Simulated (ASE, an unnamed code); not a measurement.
# How settings change the result for C6BrNF4 (C2/c) (96 atoms), part 3 of 3

Aim: see how far forces, energy, pressure and gap of C6BrNF4 (C2/c) (96 atoms) move when the settings change, and what each change costs. A setting counts as converged where the r.m.s. difference of forces stays under 1 % of the r.m.s. force.

unnamed code; Kohn-Sham DFT, PBE, PAW (set soft_2), plane waves.

The cell: 48 C, 8 Br, 8 N and 32 F. The cell is under 6 Å thick along one periodic direction.

So far. Step 10 (Γ point alone): Forces differ from the reference by 77 meV/Å r.m.s., 7.2 % of their size, far over a tolerance of 1 %; the energy by -12 meV/atom, the pressure by -0.27 GPa and the gap by +0.011 eV. The setting is coarser than the default on purpose. Step 11 (A run with a doubtful setting): The fault in the input: a zero in the k-mesh (kpoints.mp_grid.grid = [0, 3, 1]). The fix is to set kpoints.mp_grid.grid back to [1, 3, 1].

**12. Other settings**

Changed here: magnetization.spin_polarized = true, scf.n_extra_bands = 2 and starting moments = "other".

Contents of input.yaml:

```yaml
crystal:
  lattice:
    - [13.707, 0.0, 0.0]
    - [0.0, 5.597, 0.0]
    - [-4.15847, 0.0, 17.65486]
  atoms:
    - { symbol: C, position: [0.0984, 0.91266, 0.10057], spin: -4.0 }
    - { symbol: C, position: [0.89861, 0.90891, 0.40326], spin: -0.5 }
    - { symbol: C, position: [0.59654, 0.40986, 0.0966], spin: 2.0 }
    - { symbol: C, position: [0.40026, 0.40987, 0.40248], spin: -4.0 }
    [... 86 atom lines left out ...]
    - { symbol: F, position: [0.76177, 0.5692, 0.122], spin: -2.0 }
    - { symbol: F, position: [0.2394, 0.56828, 0.37824], spin: -0.5 }
    - { symbol: F, position: [0.73561, 0.93583, 0.87577], spin: 1.0 }
    - { symbol: F, position: [0.26325, 0.93605, 0.62313], spin: -0.5 }
    - { symbol: F, position: [0.23735, 0.435, 0.87367], spin: -1.0 }
    - { symbol: F, position: [0.76158, 0.43189, 0.62289], spin: 2.0 }
kpoints:
  mp_grid: { grid: [1, 3, 1] }
hamiltonian:
  xc: pbe
scf:
  occupations: { method: gaussian, width: 0.05 }
  n_extra_bands: 2
output:
  forces: true
  stress: true
  populations: true
  dos:
    method: { smearing: { sigma: 0.15 } }
    de: 0.1
    projected: { site_lists: { Br: [Br], C: [C], F: [F], "N": ["N"] } }
  eigenvalues: true
magnetization:
  spin_polarized: true
```

The run is started by

```
$ dft run input.yaml --threads 4 --pin off --max-ram 15872MiB --backend cpu --events-out ev --progress --plain --runs-dir out
```

Numbers of over 12 decimals in the logs are rounded to 6 here.

Output:

```text
Error: inconsistent input (scf.n_extra_bands): n_bands = 258 cannot host the net starting moment |Σ_I m_I| = 21.0000 μB: with N_el = 512 the majority spin channel must hold (N_el + |M|)/2 = 266.5000 electrons at no more than one per band — at least 267 bands (258 bands cap the reachable moment at 2·n_bands − N_el = 4.0000 μB); [...]
```

It took 0.04 s on 4 threads of Arm Neoverse V2, shared host; peak memory 0.076 GiB.

The run ended with an error.

The program's message: “Error: inconsistent input (scf.n_extra_bands): n_bands = 258 cannot host the net starting moment |Σ_I m_I| = 21.0000 μB: with N_el = 512 the majority spin channel must hold (N_el + |M|)/2 = 266.5000 e …”

Runs without a result: magnetization.spin_polarized = true, scf.n_extra_bands = 2 and starting moments = "other" (refused).

**13. All settings compared**

Each row is set against the plane-wave reference (Kohn-Sham DFT, PBE, PAW (set soft_2), plane waves; r.m.s. force component 1.07 eV/Å). Energies are set beside the reference only for runs with its functional, potentials and electron count. The program adds a Pulay correction for the finite basis to its stress, so pressure follows the cutoff otherwise than in a code without one. Times are for 4 threads of Arm Neoverse V2, shared host. The reference's time includes the DOS, ELF and grids, which some other runs skip.

| run | Δ force, r.m.s. (meV/Å) | share of r.m.s. force (%) | Δ energy (meV/atom) | Δ pressure (GPa) | Δ gap (eV) | cycles | time | host memory (GiB) |
| --- | --- | --- | --- | --- | --- | --- | --- | --- |
| reference | - | - | - | - | - | 10 | 60 s | 3.6 |
| k-mesh 2×4×2 | 0.545 | 0.0511 | -0.0493 | -0.0041 | -0.0055 | 10 | 4.8 min | 9.5 |
| functional PBEsol | 168 | 15.8 | - | -2.13 | -0.0423 | 11 | 57 s | 3.7 |
| own harder PAW set (1050 eV) | 16.8 | 1.57 | - | 0.0308 | -0.0011 | 16 | 5.6 min | 11 |
| cutoff 600 eV | 2.32 | 0.218 | -4.42 | -0.0062 | 3.0e-4 | 10 | 93 s | 5.8 |
| support functions low | 3.59 | 0.337 | -5.84 | -0.0063 | 3.0e-4 | 13 | 2.9 min | 3.5 |
| cutoff 500 eV | 1.50 | 0.141 | -3.65 | 0.0015 | 2.0e-4 | 10 | 72 s | 4.6 |
| dispersion D3(BJ) | 19.8 | 1.85 | - | -0.850 | 0 | 10 | 55 s | 3.7 |
| Γ point alone | 77.1 | 7.23 | -12.3 | -0.266 | 0.0108 | 10 | 16 s | 1.6 |

**14. What the reference run shows**

The comparisons rest on this run, so its electronic structure is set out here.

Length of the force by element:

| element | coordination | atoms | mean length of the force (eV/Å) | spread | least | most |
| --- | --- | --- | --- | --- | --- | --- |
| Br | all | 8 | 0.399 | 0.217 | 0.0652 | 0.870 |
| C | all | 48 | 2.13 | 0.981 | 0.136 | 4.74 |
| F | all | 32 | 0.922 | 0.667 | 0.0871 | 2.82 |
| N | all | 8 | 1.38 | 0.861 | 0.541 | 2.69 |

Löwdin charges by element (they lack the spilled electrons, 0.051 e an atom on average):

| element | coordination | atoms | mean charge (e) | spread | least | most |
| --- | --- | --- | --- | --- | --- | --- |
| Br | all | 8 | 0.161 | 0.026 | 0.121 | 0.209 |
| C | all | 48 | 0.212 | 0.172 | -0.109 | 0.354 |
| F | all | 32 | -0.199 | 0.0168 | -0.242 | -0.169 |
| N | all | 8 | -0.0176 | 0.0085 | -0.0309 | -0.0082 |

Density of states as counts of states in windows of 1 eV (from the Fermi level), total and the larger projections:

| from (eV) | to (eV) | total | F p | C p | Br p | N p |
| --- | --- | --- | --- | --- | --- | --- |
| -10 | -9 | 40.0 | 18.7 | 16.0 | 0.5 | 0.8 |
| -9 | -8 | 37.4 | 17.8 | 14.7 | 0.3 | 2.4 |
| -8 | -7 | 34.6 | 21.3 | 11.8 | 0.3 | 0.6 |
| -7 | -6 | 45.9 | 29.3 | 8.5 | 5.6 | 0.4 |
| -6 | -5 | 48.3 | 31.7 | 4.9 | 0.6 | 9.1 |
| -5 | -4 | 46.8 | 25.3 | 13.9 | 4.5 | 1.5 |
| -4 | -3 | 16.1 | 2.1 | 4.4 | 7.9 | 1.4 |
| -3 | -2 | 20.3 | 1.1 | 3.1 | 14.2 | 1.4 |
| -2 | -1 | 33.1 | 5.3 | 17.4 | 4.8 | 4.0 |
| -1 | 0 | 2.7 | 0.2 | 1.1 | 0.3 | 0.8 |
| 0 | 1 | 4.4 | 0.1 | 1.2 | 0.1 | 2.9 |
| 1 | 2 | 3.7 | 0.1 | 1.0 | 0.1 | 2.3 |
| 2 | 3 | 16.5 | 1.4 | 7.5 | 2.9 | 0.6 |
| 3 | 4 | 31.3 | 2.2 | 22.7 | 2.2 | 1.3 |
| 4 | 5 | 11.3 | 0.9 | 4.4 | 0.9 | 0.3 |

Between -26 and -10 eV lie 126 more states.

The stored curve holds about 452 of the 512 electrons; the rest, give or take the few that broadening carries across the Fermi level, lie in deeper levels below its range.

The levels nearest the highest filled one (over half full), pooled over k-points and spins:

| level less the highest filled one (eV) | occupation |
| --- | --- |
| -0.246 | 2 |
| -0.225 | 2 |
| -0.160 | 2 |
| -0.153 | 2 |
| -0.0113 | 2 |
| 0 | 2 |
| 1.67 | 0 |
| 1.68 | 0 |
| 1.80 | 0 |
| 1.81 | 0 |
| 1.84 | 0 |
| 1.87 | 0 |

Valence density in the ac plane at fractional y = 0.286, with atoms of C and Br and F within 0.2 Å of it. It is the smooth field of the valence electrons, not physical close to the nuclei.

Ten steps, logarithmic in the rise over the least value, from '0' (0.00 × 1e0 e/Å³) to '9' (9.98 × 1e0 e/Å³), each cell a mean:
```
113321000000000000000122221000245445431
257752000000011000000000000001244444321
245521012332333211123222221000012222111
000000012223566544555446653100000000000
100000000113466556654334431000000000011
100000000011222333321111100000000000011
111000000000001111123444333211000000000
000000000000136653456655665421100000000
100111000000246644454434565433321000111
211233322100011111211111233223210025774
113444553100000000000000000000000136874
023554543100123332100000000000000012210
012333310012345543111344210000000000000
000000000012345543225898520000000000000
111000000001123443335675200000012222111
432222100000011111221110000001134555555
421121000000000000000000000012455566665
211110011110000000000000000013443223443
345443444421000000000000000000000001112
566666554310000000000000000000000122223
444444431100000012222222221000001222223
100111110000002588743344432210000000001
000000000000003699632245554320000011100
000000000000001222101234554210013444321
```
Columns run along a (13.7 Å), rows up along c (18.1 Å). Atoms in or near the plane, at fractional coordinates: C at (0.05, 0.19), C at (0.95, 0.31), C at (0.14, 0.18), C at (0.85, 0.32), Br at (0.87, 0.97), F at (0.43, 0.07), F at (0.57, 0.43).

Electrostatic potential energy in the ac plane at fractional y = 0.286, with atoms of C and Br and F within 0.2 Å of it. With pseudopotentials it is smooth inside the atoms' cores, unlike the true potential.

Ten even steps from '0' (-44 eV) to '9' (8 eV), each cell a mean:
```
999899999999999999999999999999972000489
973269999999999999999999999999973224799
987799999998888999998899999999999889999
999999999988633576554576469999999999999
999999999998511440157888899999999999999
999999999999888988899999999999999999999
999999999999999999987668877899999999999
999999999999996578763025201689999999999
999999999999985677567787546789999999999
999988889999999999999999988899999997448
998510038999999999999999999999999994358
998300159999998889999999999999999999999
999877899999841268999988999999999999999
999999999999864578887201799999999999999
999999999999988778887557999999999999999
788999999999999999999999999999985226645
789999999999999999999999999999862124001
899999999999999999999999999999888888778
854687778999999999999999999999999999999
300230048999999999999999999999999999988
877865689999999999988999999999999999998
999999999999999842478876788999999999999
999999999999999512589875325899999999999
999999999999999999999985237999998655899
```
Columns run along a (13.7 Å; values clipped at the 3rd and 97th percentile), rows up along c (18.1 Å). Atoms in or near the plane, at fractional coordinates: C at (0.05, 0.19), C at (0.95, 0.31), C at (0.14, 0.18), C at (0.85, 0.32), Br at (0.87, 0.97), F at (0.43, 0.07), F at (0.57, 0.43).

Mean Löwdin charges: Br +0.16, C +0.21, F -0.20, N -0.02 e (they miss 0.96 % of the electrons, so they add up to more than the cell's charge). Charges this small depend on the projection, at times even in sign. The largest share in the top eV of filled states is C p (55 % of the projected weight), and in the lowest eV of empty states N p (67 % of the projected weight).

**15. Structure statistics**

Bonds and neighbours are counted at the geometry of the runs.

Density 2.37 g/cm³, 14.11 Å³ an atom.

g(r), total and by pair (bins of 0.2 Å):

| r (Å) | total | C-C | C-F | C-Br | C-N | F-F | F-Br |
| --- | --- | --- | --- | --- | --- | --- | --- |
| 1.20 | 0.43 | 0.00 | 0.65 | 0.00 | 0.00 | 0.00 | 0.00 |
| 1.40 | 5.32 | 11.65 | 5.65 | 0.00 | 5.49 | 0.00 | 0.00 |
| 1.60 | 0.00 | 0.00 | 0.00 | 0.00 | 0.00 | 0.00 | 0.00 |
| 1.80 | 0.20 | 0.00 | 0.00 | 2.42 | 0.00 | 0.00 | 0.00 |
| 2.00 | 0.06 | 0.00 | 0.00 | 0.76 | 0.00 | 0.00 | 0.00 |
| 2.20 | 0.11 | 0.00 | 0.34 | 0.00 | 0.00 | 0.00 | 0.00 |
| 2.40 | 2.65 | 3.83 | 3.74 | 0.00 | 5.31 | 0.00 | 0.00 |
| 2.60 | 0.35 | 0.07 | 0.00 | 0.00 | 0.44 | 1.94 | 0.00 |
| 2.80 | 0.99 | 1.70 | 0.35 | 2.76 | 0.00 | 0.94 | 0.00 |
| 3.00 | 0.97 | 0.30 | 0.30 | 0.00 | 1.20 | 3.11 | 3.61 |
| 3.20 | 0.61 | 0.10 | 0.57 | 0.00 | 1.08 | 1.14 | 1.63 |
| 3.40 | 0.41 | 0.16 | 0.29 | 0.71 | 0.58 | 0.74 | 1.40 |
| 3.60 | 1.52 | 0.00 | 2.32 | 1.96 | 2.25 | 0.59 | 3.63 |
| 3.80 | 0.81 | 0.51 | 0.90 | 0.80 | 1.40 | 0.00 | 1.35 |
| 4.00 | 1.43 | 1.15 | 2.11 | 0.80 | 1.04 | 1.16 | 1.04 |
| 4.20 | 1.14 | 0.34 | 1.52 | 2.48 | 0.95 | 0.61 | 0.00 |
| 4.40 | 0.85 | 1.02 | 0.72 | 1.07 | 2.30 | 0.67 | 0.00 |
| 4.60 | 0.46 | 0.22 | 0.43 | 0.98 | 0.79 | 0.59 | 0.81 |
| 4.80 | 1.54 | 1.28 | 1.10 | 3.45 | 2.16 | 1.29 | 0.73 |
| 5.00 | 0.73 | 1.19 | 0.96 | 0.28 | 0.17 | 0.55 | 0.00 |
| 5.20 | 1.17 | 1.54 | 1.01 | 0.26 | 0.78 | 1.76 | 1.87 |
| 5.40 | 1.08 | 1.03 | 1.31 | 0.38 | 1.12 | 1.07 | 0.78 |
| 5.60 | 1.22 | 1.31 | 1.32 | 0.36 | 0.00 | 2.17 | 1.59 |
| 5.80 | 0.71 | 0.62 | 0.72 | 0.58 | 0.34 | 0.28 | 1.83 |
| 6.00 | 1.00 | 1.25 | 0.99 | 0.78 | 0.55 | 1.37 | 0.46 |
| 6.20 | 1.09 | 1.31 | 0.95 | 1.21 | 0.37 | 1.54 | 1.42 |
| 6.40 | 0.73 | 0.94 | 0.57 | 0.75 | 0.44 | 0.64 | 1.14 |
| 6.60 | 0.79 | 1.12 | 0.81 | 0.75 | 1.29 | 0.07 | 0.00 |

Bonds by pair of elements; cutoffs follow the first minimum of g(r), held within bounds set by covalent radii, and pairs that aren't listed don't count as bonded:

| pair A-B | cutoff (Å) | bonds | mean length (Å) | spread (Å) | shortest (Å) | B about A | A about B |
| --- | --- | --- | --- | --- | --- | --- | --- |
| C-C | 1.82 | 48 | 1.39 | 0.03 | 1.32 | 2 | 2 |
| C-F | 1.62 | 32 | 1.33 | 0.03 | 1.28 | 0.667 | 1 |
| C-Br | 2.33 | 8 | 1.88 | 0.028 | 1.83 | 0.167 | 1 |
| C-N | 1.79 | 8 | 1.43 | 0.023 | 1.39 | 0.167 | 1 |
| N-N | 1.6 | 4 | 1.27 | 0.02 | 1.25 | 1 | 1 |

How many atoms have how many bonded neighbours:

| element | mean | 1 | 2 | 3 |
| --- | --- | --- | --- | --- |
| Br | 1 | 8 | 0 | 0 |
| C | 3 | 0 | 0 | 48 |
| F | 1 | 32 | 0 | 0 |
| N | 2 | 0 | 8 | 0 |

Rings of the network by King's shortest-path rule, up to 12 atoms, one path for each pair of neighbours; H, halogens, alkali and alkaline-earth atoms are left out, and the last column divides by all other atoms, bonded or not:

| ring size (atoms) | rings | per network atom |
| --- | --- | --- |
| 6 | 8 | 0.143 |

With the cutoffs above, all Br atoms have 1, all C atoms have 3, all F atoms have 1 and all N atoms have 2 bonded neighbours. All rings counted have 6 atoms.

Local excerpt of 9 atoms (numbers count through the whole input) about C42, which bears the longest force; x, y, z are measured from there.

| atom | x | y | z | distance (Å) | bonds | Löwdin charge (e) | Fx | Fy | Fz (eV/Å) |
| --- | --- | --- | --- | --- | --- | --- | --- | --- | --- |
| C42 | 0.00 | 0.00 | 0.00 | 0.00 | 3 | 0.33 | -4.34 | -1.21 | 1.49 |
| C34 | 0.47 | 1.01 | -0.75 | 1.34 | 3 | 0.35 | 0.92 | 1.12 | -1.13 |
| C2 | 0.74 | -0.95 | 0.65 | 1.37 | 3 | -0.10 | 3.04 | 0.42 | -0.87 |
| F90 | -1.39 | -0.07 | 0.20 | 1.40 | 1 | -0.24 | 1.42 | 0.25 | -0.35 |
| C10 | 2.15 | -0.83 | 0.39 | 2.34 | 3 | 0.32 | -0.51 | -0.99 | 1.38 |
| F82 | -0.33 | 1.87 | -1.37 | 2.34 | 1 | -0.19 | -0.11 | -0.07 | 0.17 |
| C26 | 1.84 | 1.09 | -0.95 | 2.35 | 3 | 0.05 | 0.75 | 1.94 | -1.91 |
| C18 | 2.71 | 0.19 | -0.39 | 2.75 | 3 | 0.32 | -0.79 | -1.71 | 1.20 |
| Br50 | 0.08 | -2.28 | 1.73 | 2.86 | 1 | 0.21 | -0.30 | -0.24 | 0.26 |

The column of bonds counts only the pairs C-C within 1.82 Å, C-F within 1.62 Å, C-Br within 2.33 Å, C-N within 1.79 Å, N-N within 1.60 Å; other neighbours, such as metal atoms beside each other in a compound, aren't counted, and periodic images can show an atom twice.

**16. Outcome**

```yaml
free_energy_per_atom: -658.3390 eV/atom
density: 2.373 g/cm³
pressure: 3.166 GPa
r_m_s_force_component: 1.067 eV/Å
spacing_of_highest_filled_and_lowest_empty_level: 1.666 eV
wall_time_of_the_9_dft_runs: 19 min
```

What this shows: Tightening the reference moves its forces by 0.22 % with a cutoff of 600 eV and 0.051 % with the k-mesh 2×4×2, within the tolerance. Of the other numerical variants, support functions low (0.34 %) stays within 1 % of the reference; Γ point alone (7.2 %) lies over 1 %. Among the changes of functional, dispersion, potentials or spin set against this reference, functional PBEsol moves the forces most, by 168 meV/Å r.m.s. (16 %). At 96 atoms the run with support functions low takes roughly 2.9 times the time of plane waves (whose run also made extra analyses, so the like-for-like ratio is larger), in 13 SCF cycles against 10. Differences between support functions and plane waves include what basis error the plane-wave run still has.

The highest filled and lowest empty levels differ by 1.67 eV (on the run's k-points); a semilocal functional tends to put such gaps too low. With the cutoffs above, all Br atoms have 1, all C atoms have 3, all F atoms have 1 and all N atoms have 2 bonded neighbours.

Caveats: The geometry starts from published positions, was displaced at random and isn't relaxed at this level: its force components are 1.1 eV/Å r.m.s. The pressure of 3.2 GPa belongs to a cell and atoms that aren't relaxed at this level.

[Logs are printed without paths, hosts, clocks, repeated set-up lines and the standing remarks that a program may print on its own settings, such as how far it seeks lower states.]

[Hosts, paths, dates, database ids (printed as entryN), source tags and the programs' standing remarks are cut or masked in the printed files.]
